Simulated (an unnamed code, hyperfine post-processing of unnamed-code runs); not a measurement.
# LiFeSi2O6: isotropic lines and sites in a paramagnetic 7Li spectrum

Calculated values: DFT, PBEsol+U, plane-wave PAW, default files (PAW set soft_2), collinear spin, scalar-relativistic (unnamed code), contact and point-dipole shifts scaled to 320 K with Θ = 0 K (a pure Curie law); spin-only moments, above the ordering temperature.

```
Fe Si O Li
1.0
     3.72367   -3.67745    0.00000
     3.72367    3.67745    0.00000
    -3.57838    0.00000   10.01686
Fe Si O Li
2 4 12 2
Direct
  0.74997 0.03589 0.99287
  0.03589 0.74997 0.49287
  0.99549 0.34267 0.67032
  0.58351 0.45553 0.83668
  0.45553 0.58351 0.33668
  0.34267 0.99549 0.17032
  0.75094 0.27467 0.73465
  0.94843 0.62336 0.62959
  0.98806 0.10371 0.54208
  0.27517 0.35335 0.78075
  0.35335 0.27517 0.28075
  0.38994 0.69345 0.48249
  0.27467 0.75094 0.23465
  0.10371 0.98806 0.04208
  0.62001 0.76417 0.83616
  0.69345 0.38994 0.98249
  0.76417 0.62001 0.33616
  0.62336 0.94843 0.12959
  0.84241 0.65173 0.16445
  0.65173 0.84241 0.66445
```

7Li MAS at 7.05 T (116.7 MHz), 30 kHz, 320 K; contact and dipolar shift alone, no orbital or quadrupolar part; lines under 1.5 % of the strongest are left out. NMR lines, with heights relative to the strongest:

| position (ppm) | intensity |
| --- | --- |
| -1649.1 | 4.1 |
| -1392.0 | 12 |
| -1134.8 | 26 |
| -877.7 | 46 |
| -620.5 | 50 |
| -363.4 | 49 |
| -106.2 | 34 |
| 150.9 | 62 |
| 408.1 | 70 |
| 665.2 | 88 |
| 922.4 | 100 |
| 1179.5 | 87 |
| 1436.6 | 58 |
| 1693.8 | 27 |
| 1950.9 | 8.6 |
| 2208.1 | 2.4 |

Q: Find the isotropic shifts among the lines and assign them to the Li sites.

Sidebands are spaced by 257 ppm (the spinning rate over the resonance of 116.7 MHz). An isotropic line need not be the tallest: it is the area-weighted centre of its own family of sidebands, and the one that stays put when the rate is changed. Isotropic shifts: 408 ppm for atom 19 and the 1 atom equivalent to it (3 Fe through links of 101° (1) and 112 to 116° (2)), reduced anisotropy -1805 ppm.

Cost of the run (unnamed code, SCF and fields at the nuclei, PBEsol+U, spin-polarised, LiFeSi2O6, 20 atoms, k-mesh 4×4×2, cutoff 420 eV): 35 s of wall time on 4 threads of Arm Neoverse V2, shared host.

[Logs are printed without paths, hosts, clocks, repeated set-up lines and the standing remarks that a program may print on its own settings, such as how far it seeks lower states.]

[Hosts, paths, dates, database ids (printed as entryN), source tags and the programs' standing remarks are cut or masked in the printed files.]
